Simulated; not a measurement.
## Bands by layer and vacuum level of bilayer T-TiS2

How far below the vacuum do the levels of bilayer T-TiS2 lie, and where along the normal do they sit?

Calculated with an electronic-structure code; DFT, PBE, plane-wave PAW, default files, scalar-relativistic.

The database entry behind the starting cell is an old determination (1949), so it need not match the best structure at ambient conditions.

## Step 1: The starting structure

Symmetry: P-3m1, No. 164, trigonal system. Conventional cell: a = 3.412 Å, b = 3.412 Å, c = 5.695 Å, α = 90.00°, β = 90.00°, γ = 120.00°. Ti has 6 S at 2.43 Å nearest. S has 3 Ti at 2.43 Å nearest. Farther neighbours and most contacts between anions are not listed.

## Step 2: The crystal that the slab is cut from

The crystal itself, as given and without relaxation, is the reference for what the surface changes.

input.yaml

```yaml
crystal:
  lattice:
    - [3.412, 0.0, 0.0]
    - [-1.706, 2.9548786777, 0.0]
    - [0.0, 0.0, 5.695]
  atoms:
    - { symbol: Ti, position: [0.0, 0.0, 0.0] }
    - { symbol: S, position: [0.6666666667, 0.3333333333, 0.75] }
    - { symbol: S, position: [0.3333333333, 0.6666666667, 0.25] }
kpoints:
  mp_grid: { grid: [12, 12, 6] }
scf:
  occupations: { method: fermi_dirac, width: 0.02 }
  n_extra_bands: 12
hamiltonian:
  xc: pbe
  pseudopotentials: { kind: paw }
output:
  forces: true
  stress: true
  efg: { contact_densities: true }
  dos:
    projected: true
    de: 0.05
    e_range: [-30, 12]
    nscf_kmesh: { grid: [12, 12, 8] }
```

The run is started by

```console
dft run input.yaml --threads 2 --pin off --max-ram 4096MiB --backend cpu --events-out ev --progress --plain --runs-dir out
```

Numbers of over 12 decimals in the logs are rounded to 6 here.

Output:

```text
scf.n_extra_bands = 12 over 12 filled bands (N_el = 24.0): the run solves 24 bands
Engine: dft, x86_64-unknown-linux-gnu
Pseudopotentials: kind: paw
Pseudopotential: Ti, paw, valence charge 12, recommended cutoff 420 eV (normal), Ti.paw
Pseudopotential: S, paw, valence charge 6, recommended cutoff 420 eV (normal), S.paw
Functional definition: PBE
  parameter kappa = 0.804
  parameter beta = 0.066725
  exchange = pbe_x(kappa = kappa, mu = beta*pi^2/3)
  correlation = pbe_c(beta = beta)
Crystal: 3 atoms, lattice volume = 57.417 Å³
Basis set: ecut = 420 eV, 1123 PW (Γ), exchange–correlation on 48×48×80 points (8 copies of the dense FFT grid, shifted against one another)
Bands: 24, of which v1, the nominal top of the filled ones, is band 12 counted from 1 (11 counted from 0)
Symmetry: 12 space group operations
Space group: P-3m1 (ITA 164), of the structure as read, at distance tolerance 3.9e-5 Å
k-points: 100 of 864
Non-local potential: Ti, projectors of the file, l = 0: 3, l = 1: 2, l = 2: 3, l = 3: 1
Non-local potential: S, projectors of the file, l = 0: 2, l = 1: 2, l = 2: 2
PAW form: soft (Blöchl's): semilocal exchange-correlation on the pseudo side does not see the compensation charge
PAW one-centre angular grid: Ti, 590 points (default); XC on 64 Gauss nodes
PAW one-centre angular grid: S, 110 points (default); XC on 64 Gauss nodes
Initial density: superposition of atomic densities (neutral atoms: chi_scale 0, normalization atom), corrected by the library's trained network
Initial wavefunctions: pseudopotential atomic-orbital guess
Functional: x = pbe(κ = 0.804, μ = 0.219515), c = pbe(β = 0.066725)
SCF iter   1: F=—  HF=-4307.666952 eV  |F-HF|=—  |Δ(HF+E_count)|=         —  Δρ=3.91e-3  dr2=1.60e-2  ethr=1.77e-3  ⟨swp⟩=5.8  Hψ=11812  notcnv=0  defer=55
preconditioner: auto → Kerker (q_TF=auto, 2.359 Å⁻¹)  [metal: Δε(μ)=0.045 eV  Ē_g=11.736 eV  σ=0.020 eV  W_gap=0.44  n_scr=10 (ndim 8)  ℏωp=19.6 eV  f_vac=0.009  D(μ)=0.35/eV (n_scr^D=0)]
SCF iter   2: F=—  HF=-4307.665553 eV  |F-HF|=—  |Δ(HF+E_count)|=   1.40e-3  Δρ=2.15e-3  dr2=4.98e-3  ethr=6.66e-5  ⟨swp⟩=2.0  Hψ=3686  notcnv=0  defer=579
SCF iter   3: F=—  HF=-4307.665269 eV  |F-HF|=—  |Δ(HF+E_count)|=   2.84e-4  Δρ=2.44e-4  dr2=1.22e-4  ethr=2.07e-5  ⟨swp⟩=2.0  Hψ=2222  notcnv=0  defer=662
SCF iter   4: F=—  HF=-4307.665263 eV  |F-HF|=—  |Δ(HF+E_count)|=   6.24e-6  Δρ=6.86e-5  dr2=6.86e-6  ethr=5.07e-7  ⟨swp⟩=2.1  Hψ=2285  notcnv=0  defer=662
SCF iter   5: F=—  HF=-4307.665288 eV  |F-HF|=—  |Δ(HF+E_count)|=   2.53e-5  Δρ=2.47e-5  dr2=1.10e-6  ethr=2.86e-8  ⟨swp⟩=2.2  Hψ=2299  notcnv=0  defer=662
SCF iter   6: F=-4307.665288 eV  HF=-4307.665288 eV  |F-HF|=1.71e-8  |Δ(HF+E_count)|=   1.78e-7  Δρ=8.97e-6  dr2=6.79e-8  ethr=4.17e-10  ⟨swp⟩=7.7  Hψ=12186  notcnv=0
SCF 1 converged in 6 iterations: F = -4307.665288 eV  dr2 = 6.79e-8
  greatest PAW one-centre occupation: 0.999 electrons in one spin orbital (limit 2), on the Ti atom at site 0 (counted from 0), in its partial waves of l = 0
NSCF: frozen V_eff on 131 k-points
SCF converged after 6 iterations
Free energy (F): -4307.665288 eV
Harris-Foulkes:  -4307.665288 eV  (|F-HF|=1.71e-8)
Internal energy: -4307.664582 eV  (E = F + TS)
E sigma→0 (E₀):  -4307.664935 eV
Entropy (-TS):   -0.000707 eV (-0.236 meV/atom)
Fermi energy:    7.806338 eV
--- Per-component energies (eV) ---
  E_band       = -214.832153
  E_kinetic    = 485.016401
  E_local      = -1567.922525  (includes V_loc(G=0)·N_el)
  E_nonlocal   = 62.723518
  E_hartree    = 640.774118
  E_xc         = -292.385473
  E_vxc        = -297.727482  (∫ρ·V_xc dr)
  E_paw        = -2246.769288  (= ΣΔE_a)
  E_vpaw       = -178.472782  (= ΣTr[D̂ρ^β])
  E_aug_tail   = 0.000133  (compensation charges beyond the density's cutoff)
  E_ewald      = -1389.101467
  E_smearing   = -0.000707  (= −TS)
  E_closure    = 0.000000  (closes the sum)
  Σ components = -4307.665288   (vs F -4307.665288, Δ=0.00e0)
--- Forces (eV/Å), atoms counted from 1 ---
  atom   1  Ti    -0.00000000     0.00000000     0.00000000
  atom   2  S      0.00000000    -0.00000000     0.14305294
  atom   3  S     -0.00000000     0.00000000    -0.14305294
  max |Σ_I F_I| component: 1.85e-17 eV/Å
--- Stress (GPa, compression-positive) ---
        0.091814      -0.000000       0.000000
        0.000000       0.091814      -0.000000
        0.000000      -0.000000       1.051234
  P = ⅓ Tr σ = 0.4116 GPa (4.116 kbar)
--- PAW observables at the nuclei: V_zz in 10²¹ V/m², potentials from the cell's mean, atoms counted from 1 ---
  atom   1  Ti V_zz =    -2.010401   η = 0.0000   by run symmetry: allowed
            electrostatic potential = -2525.022431 V   contact ρ = 56786.328432 e/Å³
  atom   2  S  V_zz =    -1.150807   η = 0.0000   by run symmetry: allowed
            electrostatic potential = -1633.854894 V   contact ρ = 19769.891389 e/Å³
  atom   3  S  V_zz =    -1.150807   η = 0.0000   by run symmetry: allowed
            electrostatic potential = -1633.854894 V   contact ρ = 19769.891389 e/Å³
--- Band table (eV; the first three rows and the last of 100) ---
  k-point 0: bands = [... 8 lower, 5.0291, 7.7762, 7.8710, 7.8710, 8.2885, 8.2885, 8.7049, 11.2368, ... 8 higher]
  k-point 1: bands = [... 8 lower, 5.0400, 7.1483, 7.8251, 7.8251, 8.2846, 8.2846, 8.9852, 11.3110, ... 8 higher]
  k-point 2: bands = [... 8 lower, 5.0623, 6.0781, 7.7373, 7.7373, 8.2756, 8.2756, 9.2233, 11.4600, ... 8 higher]
  k-point 99: bands = [... 8 lower, 3.9832, 4.7794, 5.6044, 5.6044, 8.9680, 9.2620, 9.2620, 11.4266, ... 8 higher]
```

Run time: 10 s. Hardware: 2 threads of Intel Xeon Platinum 8259CL at 2.50GHz (Skylake/Cascade Lake), shared host; peak memory 0.51 GiB.

The column dr2 measures how far the density is from self-consistency, as an energy; F and HF (Harris–Foulkes) agree once it is small.

This step gave:

| Property | Result |
| --- | --- |
| free energy | -4307.6653 eV |
| energy at zero smearing | -4307.6649 eV |
| smearing term TS | 7.07e-4 eV |
| Fermi energy | 7.806 eV |
| symmetry operations | 12 |
| pressure | 0.4116 GPa |
| zero of energy | Fermi level |
| share of occupied states in no projected shell | 0.0092 of the occupied states in the window |
| DOS at the Fermi level | 0.143 states/eV/cell |

This run's widths, added to any smearing of the DOS itself: Gaussian 0.35 eV, Lorentzian 0.05 eV plus 0.05 an eV of depth. Table of intensity by binding energy, zero at the Fermi level; values in % of the maximum within 13 eV:

```
binding energy (eV)  100 eV  400 eV  1486.7 eV  5414.7 eV
                 -1   0.535   0.661      0.332      0.176
                  0    3.05    3.84       1.60      0.537
                  1    25.0    31.0       12.5       3.79
                  2    45.2    54.8       22.7       7.93
                  3    70.9    74.0       28.2       9.27
                  4    38.4    47.4       20.6       8.19
                  5    20.0    24.4       10.9       4.76
                  6    1.79    2.30       1.27      0.767
                  7   0.843    1.22      0.926      0.739
                  8   0.689    1.16       1.12       1.02
                  9   0.823    1.57       1.76       1.69
                 10    1.46    3.02       3.64       3.60
                 11    4.92    10.5       13.1       13.1
                 12    36.4    78.4       98.2       98.2
                 13    11.5    26.5       33.7       34.1
                 14    2.64    6.04       7.68       7.78
                 15   0.906    1.99       2.48       2.49
```

The spectra weight each projected shell by its atomic cross section (Dirac–Hartree–Slater) and angular factor, for linear light with the analyser at 30° from the polarisation. Broadening, on top of any smearing of the DOS itself: a Gaussian of 0.35 eV and a Lorentzian of 0.05 eV plus 0.05 times the binding energy (full widths), Fermi edge at 300 K. Curves are cut 10 eV under the photon energy, above any shell that the free atom's threshold puts out of reach, or at the lower edge of the window: 15.2 eV at 100 eV, 15.2 eV at 400 eV, 15.2 eV at 1486.7 eV and 15.2 eV at 5414.7 eV. Dipole terms alone, which is rough above 3 keV; no background, satellites or final-state effects.

Share of each shell in the spectrum's area (%), by photon energy:

```
shell  100 eV  400 eV  1486.7 eV  5414.7 eV
Ti 4s     0.6     1.1        2.4        4.1
Ti 3d    38.6    13.9        2.9        0.4
 S 3s    18.2    33.5       63.5       85.2
 S 3p    42.6    51.3       31.1       10.3
```

Cross sections used, in Mb an electron:

```
shell  100 eV  400 eV  1486.7 eV  5414.7 eV
Ti 4s   0.022  0.0027     2.3e-4     1.3e-5
Ti 3d    0.44  0.0092     9.2e-5     4.4e-7
 S 3s    0.12   0.013     9.8e-4     4.3e-5
 S 3p    0.13  0.0092     2.5e-4     3.5e-6
```

The DOS rests on a finite mesh, so a small value at the Fermi level is uncertain. At the Fermi level the DOS is 0.14 states/eV a cell, a small value.

## Step 3: Relaxing the atoms

System of this step: TiS2. The cell holds 6 atoms: 4 S and 2 Ti. Cell: a = 3.412 Å, b = 3.412 Å, c = 23.543 Å, α = 90.0°, β = 90.0°, γ = 120.0°. It derives from TiS2. How the cell was made: sheets cut from a layered crystal; 2 sheets. Regions: L1, 1 atom (1 S); L2, 1 atom (1 Ti); L3, 1 atom (1 S); rest, 3 atoms (2 S and 1 Ti). Vacuum lies along c.

Levels and vacuum steps follow bond lengths, so the atoms are relaxed first. A dispersion term is on, which sets the spacing of the sheets.

input.yaml

```yaml
crystal:
  lattice:
    - [3.412, 0.0, 0.0]
    - [-1.706, 2.954878678, 0.0]
    - [0.0, 0.0, 23.5425]
  atoms:
    - { symbol: S, position: [0.333333333, 0.666666667, 0.681427206] }
    - { symbol: Ti, position: [0.0, 0.0, 0.620951471] }
    - { symbol: S, position: [0.666666667, 0.333333333, 0.560475735] }
    - { symbol: S, position: [0.333333333, 0.666666667, 0.439524265] }
    - { symbol: Ti, position: [0.0, 0.0, 0.379048529] }
    - { symbol: S, position: [0.666666667, 0.333333333, 0.318572794] }
kpoints:
  mp_grid: { grid: [6, 6, 1] }
scf:
  occupations: { method: fermi_dirac, width: 0.02 }
  n_extra_bands: 8
hamiltonian:
  xc: pbe
  pseudopotentials: { kind: paw }
  dispersion: d3bj
output:
  forces: true
  write_potential: true
  volumetric_format: []
relax:
  f_tol: 0.03
  max_steps: 45
  cell: { fix: [c, alpha, beta] }
```

Output:

```text
[...]
Crystal: 6 atoms, lattice volume = 237.357 Å³
Basis set: ecut = 420 eV, 4639 PW (Γ), exchange–correlation on 48×48×320 points (8 copies of the dense FFT grid, shifted against one another)
Bands: 32, of which v1, the nominal top of the filled ones, is band 24 counted from 1 (23 counted from 0)
Symmetry: 12 space group operations
[...]
k-points: 7 of 36
[...]
SCF iter   1: F=—  HF=-8617.259605 eV  |F-HF|=—  |Δ(HF+E_count)|=         —  Δρ=2.93e-3  dr2=5.86e-2  ethr=1.77e-3  ⟨swp⟩=8.6  Hψ=1117  notcnv=0  defer=1
[...]
SCF iter   6: F=-8617.258601 eV  HF=-8617.258601 eV  |F-HF|=2.64e-7  |Δ(HF+E_count)|=   1.68e-7  Δρ=5.79e-6  dr2=5.01e-8  ethr=2.08e-10  ⟨swp⟩=9.1  Hψ=1780  notcnv=0
SCF 1 converged in 6 iterations: F = -8617.258601 eV  dr2 = 5.01e-8
[...]
relax step   1: F+E_penalty+E_count = -8617.25860095 eV  Δ(F+E_penalty+E_count) = +0.000e0 eV  max|allowed force component| = 1.115e-1 eV/Å  Δτ_max = 0.0000 Å  P = -1.123 GPa  Ω = 237.357 Å³  fix = [c, alpha, beta]  reactions: c -0.693 GPa  (6 SCF iters, dr2 threshold 1.00e-7 eV, accepted)
Crystal: 6 atoms, lattice volume = 228.817 Å³
Basis set: ecut = 420 eV, 4507 PW (Γ), exchange–correlation on 48×48×320 points (8 copies of the dense FFT grid, shifted against one another)
[...]
iter 1 solved again at ethr=7.56e-4 eV; its pass at ethr=3.10e-3 eV (dr2=3.63e-1 eV) is discarded
[...]
SCF iter   7: F=-8617.264717 eV  HF=-8617.264717 eV  |F-HF|=1.66e-7  |Δ(HF+E_count)|=   7.48e-7  Δρ=7.39e-6  dr2=6.52e-8  ethr=1.25e-9  ⟨swp⟩=10.1  Hψ=1806  notcnv=0
SCF 2 converged in 7 iterations: F = -8617.264717 eV  dr2 = 6.52e-8
relax step   2: F+E_penalty+E_count = -8617.26471716 eV  Δ(F+E_penalty+E_count) = -6.116e-3 eV  max|allowed force component| = 3.640e-1 eV/Å  Δτ_max = 0.1946 Å  P = -0.073 GPa  Ω = 228.817 Å³  energy of the carried Pulay correction = +2.306e-4 eV  fix = [c, alpha, beta]  reactions: c -0.010 GPa  (7 SCF iters, dr2 threshold 6.00e-7 eV, accepted)
Crystal: 6 atoms, lattice volume = 229.608 Å³
Basis set: ecut = 420 eV, 4531 PW (Γ), exchange–correlation on 48×48×320 points (8 copies of the dense FFT grid, shifted against one another)
[...]
SCF iter   7: F=-8617.294465 eV  HF=-8617.294465 eV  |F-HF|=2.31e-7  |Δ(HF+E_count)|=   2.93e-7  Δρ=9.30e-6  dr2=1.32e-7  ethr=1.25e-9  ⟨swp⟩=9.6  Hψ=1807  notcnv=0
SCF 3 converged in 7 iterations: F = -8617.294465 eV  dr2 = 1.32e-7
relax step   3: F+E_penalty+E_count = -8617.29446477 eV  Δ(F+E_penalty+E_count) = -2.975e-2 eV  max|allowed force component| = 7.228e-2 eV/Å  Δτ_max = 0.1548 Å  P = +0.072 GPa  Ω = 229.608 Å³  energy of the carried Pulay correction = +2.088e-4 eV  fix = [c, alpha, beta]  reactions: c +0.128 GPa  (7 SCF iters, dr2 threshold 6.00e-7 eV, accepted)
[...]
relax step   4: F+E_penalty+E_count = -8617.29570198 eV  Δ(F+E_penalty+E_count) = -1.237e-3 eV  max|allowed force component| = 3.343e-2 eV/Å  Δτ_max = 0.0183 Å  P = +0.019 GPa  Ω = 229.363 Å³  energy of the carried Pulay correction = +2.156e-4 eV  fix = [c, alpha, beta]  reactions: c +0.029 GPa  (6 SCF iters, dr2 threshold 3.27e-7 eV, accepted)
[...]
relax step   5: F+E_penalty+E_count = -8617.29588443 eV  Δ(F+E_penalty+E_count) = -1.824e-4 eV  max|allowed force component| = 1.692e-3 eV/Å  Δτ_max = 0.0064 Å  P = -0.006 GPa  Ω = 229.248 Å³  energy of the carried Pulay correction = +2.187e-4 eV  fix = [c, alpha, beta]  reactions: c -0.019 GPa  (5 SCF iters, dr2 threshold 6.98e-8 eV, accepted)
[...]
SCF iter   1: F=—  HF=-8617.295733 eV  |F-HF|=—  |Δ(HF+E_count)|=         —  Δρ=1.77e-5  dr2=1.08e-7  ethr=1.05e-6  ⟨swp⟩=3.7  Hψ=1779  notcnv=0
eigensolver tolerance schedule: the retry pair's looser diagonalisation over-reported the residual by 4652.74 of it (diagonalisation noise at an unbounded share of the residual, at the tolerance the schedule requests for it); recorded, not acted on — ethr = c·dr2/N_el stays at c = 1.0e-1
[...]
SCF iter   2: F=—  HF=-8617.295647 eV  |F-HF|=—  |Δ(HF+E_count)|=   8.66e-5  Δρ=4.29e-6  dr2=6.97e-8  ethr=2.26e-10  ⟨swp⟩=3.9  Hψ=601  notcnv=0
[...]
SCF iter   6: F=-8617.295647 eV  HF=-8617.295647 eV  |F-HF|=5.46e-12  |Δ(HF+E_count)|=  3.64e-12  Δρ=3.91e-8  dr2=6.39e-12  ethr=1.00e-12  ⟨swp⟩=6.0  Hψ=1241  notcnv=0
SCF 6 converged in 6 iterations: F = -8617.295647 eV  dr2 = 6.39e-12
relax step   6: F+E_penalty+E_count = -8617.29564676 eV  Δ(F+E_penalty+E_count) = +2.377e-4 eV  max|allowed force component| = 1.749e-3 eV/Å  Δτ_max = 0.0000 Å  P = -0.005 GPa  Ω = 229.248 Å³  fix = [c, alpha, beta]  reactions: c -0.018 GPa  stress off target by 1.52e-3 GPa on what of the cell is left free  SCF on the basis re-selected at this cell (its energy is not comparable with the rows above)  (6 SCF iters)
basis re-selected at this cell: Δ(F+E_penalty+E_count) = +2.377e-4 eV, ΔP = +0.001 GPa vs the last step (what re-selecting the basis moved, of the pressure what is left beyond the Pulay correction that the steps carried, after the strain that the cell walked since its last selection, with what the two solves' SCF thresholds leave and, on support functions, any second-order correction that the steps lacked; it is no m [...]
SCF converged after 6 iterations
Free energy (F): -8617.295647 eV
[...]
Internal energy: -8617.293246 eV  (E = F + TS)
E sigma→0 (E₀):  -8617.294446 eV
Entropy (-TS):   -0.002401 eV (-0.400 meV/atom)
Fermi energy:    1.048691 eV
[...]
--- Forces (eV/Å), atoms counted from 1 ---
  atom   1  S      0.00000000    -0.00000000    -0.00157754
  atom   2  Ti    -0.00000000     0.00000000     0.00138190
  atom   3  S     -0.00000000     0.00000000    -0.00174909
  atom   4  S      0.00000000    -0.00000000     0.00174909
  atom   5  Ti     0.00000000    -0.00000000    -0.00138190
  atom   6  S     -0.00000000     0.00000000     0.00157754
  max |Σ_I F_I| component: 2.31e-18 eV/Å
--- Stress (GPa, compression-positive) ---
        0.001515       0.000000       0.000000
        0.000000       0.001515       0.000000
        0.000000       0.000000      -0.017767
  P = ⅓ Tr σ = -0.0049 GPa (-0.049 kbar)
--- Band table (eV; the first three rows and the last of 7) ---
  k-point 0: bands = [... 20 lower, 1.0517, 1.0517, 1.1657, 1.1657, 1.5463, 1.5463, 1.5577, 1.5577, ... 4 higher]
  k-point 1: bands = [... 20 lower, -0.3359, 0.1387, 0.2636, 0.3834, 1.5853, 1.6527, 2.3569, 2.3972, ... 4 higher]
  k-point 2: bands = [... 20 lower, -0.8491, -0.3774, -0.2434, -0.2140, 1.1468, 1.2951, 2.6483, 2.6996, ... 4 higher]
  k-point 6: bands = [... 20 lower, -1.5969, -1.5606, -1.3490, -1.3490, 2.3329, 2.3417, 2.6121, 2.6121, ... 4 higher]
--- Relaxed structure (5 steps of the walk, 5 accepted, 1 SCFs on fresh bases) ---
  F+E_penalty+E_count = -8617.29564676 eV   max|allowed force component| = 1.749e-3 eV/Å   (the final SCF, on the basis selected at the relaxed cell)
  cell:  # Å, volume = 229.2478 Å³
    - [3.353212, 0, 0]
    - [-1.676606, 2.903967, 0]
    - [0, 0, 23.5425]
  atoms:
    - { symbol: S, position: [0.333333, 0.666667, 0.680055] }
    - { symbol: Ti, position: [-2.0833149083758777e-18, 0, 0.618596] }
    - { symbol: S, position: [0.666667, 0.333333, 0.557757] }
    - { symbol: S, position: [0.333333, 0.666667, 0.442243] }
    - { symbol: Ti, position: [2.0833149083760075e-18, 0, 0.381404] }
    - { symbol: S, position: [0.666667, 0.333333, 0.319945] }
```

It took 17 s on 2 threads; peak memory 0.57 GiB.

The steps of the relaxation:

```
step  energy less that of the first step (eV)  largest force component (eV/Å)  pressure (GPa)  volume (Å³)
   1                                   0.0000                          0.1115           -1.12       237.36
   2                                  -0.0061                          0.3640           -0.07       228.82
   3                                  -0.0359                          0.0723            0.07       229.61
   4                                  -0.0371                          0.0334            0.02       229.36
   5                                  -0.0373                          0.0017           -0.01       229.25
  6*                                  -0.0370                          0.0017            0.00       229.25
```

Relaxation steps marked * repeat the geometry before them on a plane-wave basis chosen anew for their cell, so energy and pressure can jump there.

The run keeps the 12 symmetry operations that it works with, so distortions that break them were not tested.

```
cell as run  before  after  change
      a (Å)   3.412  3.353  -1.7 %
      b (Å)   3.412  3.353  -1.7 %
```

The atoms that moved most (Å, along periodic axes as changes of fractional coordinates times the final cell, across vacuum about the mean position):

```
atom     dx     dy      dz  length
  S3  0.000  0.000  -0.064   0.064
  S4  0.000  0.000   0.064   0.064
 Ti5  0.000  0.000   0.055   0.055
 Ti2  0.000  0.000  -0.055   0.055
  S1  0.000  0.000  -0.032   0.032
  S6  0.000  0.000   0.032   0.032
```

Final coordinates:

```xyz
6
Lattice="3.3532 0.0000 0.0000 -1.6766 2.9040 0.0000 0.0000 0.0000 23.5425" Properties=species:S:1:pos:R:3
S     0.0000    1.9360   16.0102
Ti    0.0000    0.0000   14.5633
S     1.6766    0.9680   13.1310
S     0.0000    1.9360   10.4115
Ti    0.0000    0.0000    8.9792
S     1.6766    0.9680    7.5323
```

Numbers from this step:

```
free energy               : -8617.2956 eV
energy at zero smearing   : -8617.2944 eV
smearing term TS          : 0.002401 eV
Fermi energy              : 1.049 eV
pressure                  : -0.004912 GPa
work function, upper face : 5.757 eV
work function, lower face : 5.757 eV
```

The relaxation ends with a largest force component of 0.0017 eV/Å.

[end of part 1 of 3]

[Logs are printed without paths, hosts, clocks, repeated set-up lines and the standing remarks that a program may print on its own settings, such as how far it seeks lower states.]

[Hosts, paths, dates, database ids (printed as entryN), source tags and the programs' standing remarks are cut or masked in the printed files.]

[Maps of the electrostatic potential energy from the program leave out the sawtooth potential of an applied field or a dipole correction, so their vacuum need not be flat; work functions include it.]
